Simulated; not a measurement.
**Structural relaxation of ThTi2O6 (C2/m) (108 atoms)**

Aim: bring ThTi2O6 (C2/m) (108 atoms) to a nearby minimum of the energy and see what moves.

Main program and level: unnamed code; Kohn-Sham DFT, PBE, norm-conserving pseudopotentials, plane waves.

Report form: the programs' logs are mostly left out.

### 1. The starting structure

The cell holds 108 atoms: 12 Th, 24 Ti and 72 O. Cell: a = 9.822 Å, b = 11.472 Å, c = 14.072 Å, α = 90.0°, β = 118.8°, γ = 90.0°. It derives from ThTi2O6 (C2/m), repeated 1×3×2. ThTi2O6, space group C2/m, structure from the Crystallography Open Database, 1 x 3 x 2 conventional cells; every coordinate displaced by a Gaussian of 0.02 Å.

Limits known from the start: The Brillouin zone is sampled at Γ only, in a cell whose shortest periodic width is 9 Å. No spin–orbit coupling is included, so levels derived from the heavy atoms are approximate.

### 2. Single point at the start

The forces at the start show how far the geometry lies from a minimum of this functional.

input.yaml reads:

```yaml
crystal:
  lattice:
    - [9.822, 0.0, 0.0]
    - [0.0, 11.472, 0.0]
    - [-6.78784, 0.0, 12.32665]
  atoms:
    - { symbol: Th, position: [0.99931, 0.00071, 0.99998] }
    - { symbol: Th, position: [0.49982, 0.16691, 0.00113] }
    - { symbol: Ti, position: [0.81807, 0.00028, 0.19456] }
    - { symbol: Ti, position: [0.17416, 0.00052, 0.30264] }
    - { symbol: Ti, position: [0.3213, 0.166, 0.19379] }
    - { symbol: Ti, position: [0.67748, 0.16674, 0.30226] }
    - { symbol: O, position: [0.79685, 0.16608, 0.20401] }
    - { symbol: O, position: [0.2023, 0.16512, 0.29505] }
    - { symbol: O, position: [0.30454, 0.00145, 0.20637] }
    - { symbol: O, position: [0.7007, 0.00052, 0.29388] }
    - { symbol: O, position: [0.97324, 0.99662, 0.15606] }
    - { symbol: O, position: [0.02387, 0.00066, 0.34052] }
    - { symbol: O, position: [0.47672, 0.16632, 0.15706] }
    - { symbol: O, position: [0.5249, 0.16698, 0.34124] }
    - { symbol: O, position: [0.66227, 0.00044, 0.05921] }
    - { symbol: O, position: [0.34002, 0.99916, 0.44093] }
    - { symbol: O, position: [0.16368, 0.16633, 0.05727] }
    - { symbol: O, position: [0.83582, 0.16404, 0.43975] }
    - { symbol: Th, position: [0.00021, 0.99754, 0.5006] }
    - { symbol: Th, position: [0.50299, 0.16807, 0.49747] }
    - { symbol: Ti, position: [0.81399, 0.00041, 0.69369] }
    - { symbol: Ti, position: [0.17976, 0.00121, 0.80346] }
    - { symbol: Ti, position: [0.3197, 0.16728, 0.69746] }
    - { symbol: Ti, position: [0.67717, 0.1673, 0.80348] }
    - { symbol: O, position: [0.79393, 0.1666, 0.70429] }
    - { symbol: O, position: [0.19943, 0.1668, 0.79105] }
    - { symbol: O, position: [0.29501, 0.99667, 0.7039] }
    - { symbol: O, position: [0.70252, 0.9991, 0.79248] }
    - { symbol: O, position: [0.97343, 0.99979, 0.65845] }
    - { symbol: O, position: [0.02354, 0.99851, 0.84112] }
    - { symbol: O, position: [0.47258, 0.16701, 0.65766] }
    - { symbol: O, position: [0.52356, 0.16796, 0.84252] }
    - { symbol: O, position: [0.65599, 0.99842, 0.5557] }
    - { symbol: O, position: [0.34162, 0.99853, 0.94279] }
    - { symbol: O, position: [0.16403, 0.16694, 0.55941] }
    - { symbol: O, position: [0.8413, 0.16874, 0.94232] }
    - { symbol: Th, position: [0.00017, 0.3328, 0.99999] }
    - { symbol: Th, position: [0.49965, 0.50205, 0.00169] }
    - { symbol: Ti, position: [0.82354, 0.33201, 0.1972] }
    - { symbol: Ti, position: [0.17906, 0.33272, 0.30373] }
    - { symbol: Ti, position: [0.32363, 0.49886, 0.19611] }
    - { symbol: Ti, position: [0.67862, 0.49774, 0.30482] }
    - { symbol: O, position: [0.79455, 0.50111, 0.20692] }
    - { symbol: O, position: [0.19947, 0.49918, 0.2942] }
    - { symbol: O, position: [0.2993, 0.33337, 0.2075] }
    - { symbol: O, position: [0.70201, 0.33174, 0.29315] }
    - { symbol: O, position: [0.97397, 0.33531, 0.15639] }
    - { symbol: O, position: [0.03024, 0.33842, 0.34456] }
    - { symbol: O, position: [0.4777, 0.49752, 0.15873] }
    - { symbol: O, position: [0.52441, 0.50154, 0.34329] }
    - { symbol: O, position: [0.66203, 0.33009, 0.05721] }
    - { symbol: O, position: [0.34385, 0.3354, 0.44303] }
    - { symbol: O, position: [0.15882, 0.50057, 0.05734] }
    - { symbol: O, position: [0.83853, 0.49995, 0.44072] }
    - { symbol: Th, position: [0.99551, 0.32916, 0.4976] }
    - { symbol: Th, position: [0.50066, 0.50134, 0.50162] }
    - { symbol: Ti, position: [0.82134, 0.3289, 0.69822] }
    - { symbol: Ti, position: [0.17831, 0.33464, 0.80246] }
    - { symbol: Ti, position: [0.32083, 0.50081, 0.69677] }
    - { symbol: Ti, position: [0.67807, 0.49958, 0.79858] }
    - { symbol: O, position: [0.79629, 0.50245, 0.70397] }
    - { symbol: O, position: [0.20159, 0.50013, 0.79714] }
    - { symbol: O, position: [0.29531, 0.3337, 0.70573] }
    - { symbol: O, position: [0.70366, 0.33658, 0.7957] }
    - { symbol: O, position: [0.97276, 0.33463, 0.65673] }
    - { symbol: O, position: [0.02637, 0.33452, 0.84429] }
    - { symbol: O, position: [0.47617, 0.49854, 0.65692] }
    - { symbol: O, position: [0.52678, 0.50028, 0.84117] }
    - { symbol: O, position: [0.66256, 0.33619, 0.56046] }
    - { symbol: O, position: [0.33738, 0.33372, 0.94235] }
    - { symbol: O, position: [0.16086, 0.50114, 0.55864] }
    - { symbol: O, position: [0.83968, 0.50206, 0.94316] }
    - { symbol: Th, position: [0.00188, 0.66538, 0.00223] }
    - { symbol: Th, position: [0.50091, 0.8313, 0.00174] }
    - { symbol: Ti, position: [0.82369, 0.66594, 0.19966] }
    - { symbol: Ti, position: [0.17996, 0.66372, 0.30302] }
    - { symbol: Ti, position: [0.32446, 0.83166, 0.19722] }
    - { symbol: Ti, position: [0.67738, 0.83328, 0.30201] }
    [... 24 atom lines left out ...]
    - { symbol: O, position: [0.4719, 0.82995, 0.65523] }
    - { symbol: O, position: [0.52691, 0.83086, 0.84185] }
    - { symbol: O, position: [0.658, 0.66862, 0.55898] }
    - { symbol: O, position: [0.3374, 0.66475, 0.94067] }
    - { symbol: O, position: [0.16066, 0.83219, 0.55641] }
    - { symbol: O, position: [0.83527, 0.83112, 0.94072] }
kpoints:
  mp_grid: { grid: [1, 1, 1] }
hamiltonian:
  xc: pbe
  pseudopotentials: { kind: nc, accuracy: standard }
scf:
  occupations: { method: fermi_dirac, width: 0.025 }
output:
  forces: true
```

Run with:

```bash
$ dft run input.yaml --threads 4 --pin off --max-ram 15872MiB --backend cpu --events-out ev --progress --plain --runs-dir out
```

Elapsed: 98 s, on 4 threads of Intel Xeon Platinum 8259CL at 2.50GHz (Skylake/Cascade Lake), shared host; peak memory 7.7 GiB.

The run gave:

```yaml
free_energy: -128007.4337 eV
free_energy_per_atom: -1185.2540 eV/atom
scf_cycles: 14
r_m_s_force_component: 0.8447 eV/Å
longest_force: 2.561 eV/Å
fermi_energy: 11.04 eV
```

The r.m.s. force component of 0.84 eV/Å sets the starting point.

Neighbours are counted within 2.64 Å (O-Ti), 3.18 Å (O-Th).

Length of the force by element and coordination:

```
element  coordination  atoms  mean length of the force (eV/Å)  spread  least  most
      O           all     72                             1.51   0.359  0.634  2.38
      O             3     48                             1.58   0.399  0.634  2.38
      O             4     24                             1.37   0.190  0.994  1.94
     Th           all     12                            0.722   0.305  0.136  1.27
     Ti           all     24                             1.38   0.424  0.685  2.56
```

### 3. Relaxation

The atoms are relaxed in the fixed cell, aiming at the force tolerance of the input.

input.yaml: that of step 2 with these lines changed.

```diff
@@ -16 +16,4 @@
   forces: true
+relax:
+  f_tol: 0.03
+  max_steps: 60
```

Run time: 5.5 min. Hardware: 4 threads; peak memory 7.7 GiB; 21 min of CPU time.

Relaxation path:

```
step  energy less that of the first step (eV)  largest force component (eV/Å)
   1                                   0.0000                          1.9385
   2                                  -3.4586                          2.1225
   3                                  -4.7708                          0.3780
   4                                  -4.9378                          0.0326
   5                                  -4.9397                          0.0044
```

The atoms that moved most (Å):

```
atom      dx      dy      dz  length
  O9  -0.217  -0.020  -0.060   0.226
 O97  -0.192  -0.002  -0.043   0.197
O100   0.191   0.013   0.043   0.196
 O80   0.176  -0.005   0.065   0.187
 O44   0.181   0.006   0.048   0.187
 O81  -0.168   0.043  -0.068   0.186
 O79  -0.169  -0.006  -0.070   0.183
 O26   0.160  -0.005   0.086   0.182
```

The relaxation changed the energy by -45.7 meV/atom, and atoms moved by 0.092 Å r.m.s., 0.23 Å at most.

### 4. Distances and neighbours after relaxation

Bonds before and after, by the cutoffs listed below:

```
pair  bonds before  bonds after  mean before (Å)  mean after (Å)  spread before (Å)  spread after (Å)
O-Ti           144          144            1.966           1.975              0.131             0.092
O-Th            96           96            2.507           2.455              0.266             0.223
```

Density 6.08 g/cm³, 12.86 Å³ an atom.

g(r), total and by pair (bins of 0.2 Å):

```
r (Å)  total   O-O  O-Ti  O-Th  Ti-Ti  Ti-Th  Th-Th
 1.80   1.29  0.00  4.37  0.00   0.00   0.00   0.00
 2.00   1.70  0.00  5.72  0.00   0.00   0.00   0.00
 2.20   0.51  0.00  1.70  0.00   0.00   0.00   0.00
 2.40   1.45  0.42  0.00  8.50   0.00   0.00   0.00
 2.60   1.14  2.57  0.00  0.00   0.00   0.00   0.00
 2.80   0.89  1.35  0.00  1.93   0.00   0.00   0.00
 3.00   1.13  2.28  0.00  0.00   2.44   0.00   0.00
 3.20   0.89  1.50  0.00  0.00   4.57   0.00   0.00
 3.40   0.59  1.33  0.00  0.00   0.00   0.00   0.00
 3.60   0.69  0.00  1.14  0.00   0.00   7.20   0.00
 3.80   1.09  1.22  0.00  1.05   3.15   3.23   6.30
 4.00   1.45  0.99  2.92  0.00   0.00   2.99   0.00
 4.20   0.77  0.00  1.69  1.80   0.00   0.00   0.00
 4.40   1.29  0.77  2.43  1.53   0.00   0.00   0.00
 4.60   0.92  1.32  0.36  1.50   0.00   0.00   0.00
 4.80   1.49  0.67  1.99  3.41   1.94   0.00   0.00
 5.00   0.55  0.81  0.62  0.00   0.00   0.00   0.00
 5.20   1.23  2.03  0.29  0.00   3.31   0.00   6.60
 5.40   1.63  1.90  0.27  2.11   1.62   6.27   0.00
 5.60   0.18  0.24  0.00  0.51   0.00   0.00   0.00
 5.80   0.81  0.46  1.58  0.89   0.00   0.00   0.00
 6.00   1.04  1.43  0.64  1.25   0.62   0.00   0.00
 6.20   0.98  0.86  1.01  0.80   1.17   2.38   0.00
 6.40   0.86  0.95  1.12  0.00   0.00   2.19   0.00
 6.60   1.14  1.28  1.40  0.00   2.10   0.00   4.20
 6.80   0.94  0.77  0.66  2.01   0.00   2.04   0.00
 7.00   1.20  0.95  1.79  1.24   0.94   0.00   1.86
 7.20   0.97  0.20  1.73  1.79   1.34   0.90   0.00
```

Bonds by pair of elements; cutoffs follow the first minimum of g(r), held within bounds set by covalent radii, and pairs that aren't listed don't count as bonded:

```
pair A-B  cutoff (Å)  bonds  mean length (Å)  spread (Å)  shortest (Å)  B about A  A about B
    O-Ti        2.64    144             1.98       0.092          1.85          2          6
    O-Th        3.18     96             2.46       0.223          2.31       1.33          8
```

How many atoms have how many bonded neighbours:

```
element  mean   3   4   6   8
      O  3.33  48  24   0   0
     Th     8   0   0   0  12
     Ti     6   0   0  24   0
```

Bond angles (no mean is given where the spread exceeds 20°):

```
  angle  count  mean (°)  spread (°)
 O-Ti-O    360         -           -
 O-Th-O    336         -           -
Th-O-Ti    168       111        15.2
Ti-O-Ti     96         -           -
Th-O-Th     24       110           0
```

Bond length by coordination (bonds to H left out):

```
element  coordination  atoms  mean bond length (Å)
      O             3     48                  2.13
      O             4     24                  2.22
```

First main peaks of g(r), for some of the pairs, lie near 1.97 Å (O-Ti), 2.33 Å (O-Th), 3.14 Å (Ti-Ti), 3.58 Å (Ti-Th) and 3.82 Å (Th-Th). Counting bonds as in the table, 67 % of O atoms have 3, all Th atoms have 8 and all Ti atoms have 6 bonded neighbours.

(Part 1 of 2 ends here.)

[Logs are printed without paths, hosts, clocks, repeated set-up lines and the standing remarks that a program may print on its own settings, such as how far it seeks lower states.]

[Hosts, paths, dates, database ids (printed as entryN), source tags and the programs' standing remarks are cut or masked in the printed files.]
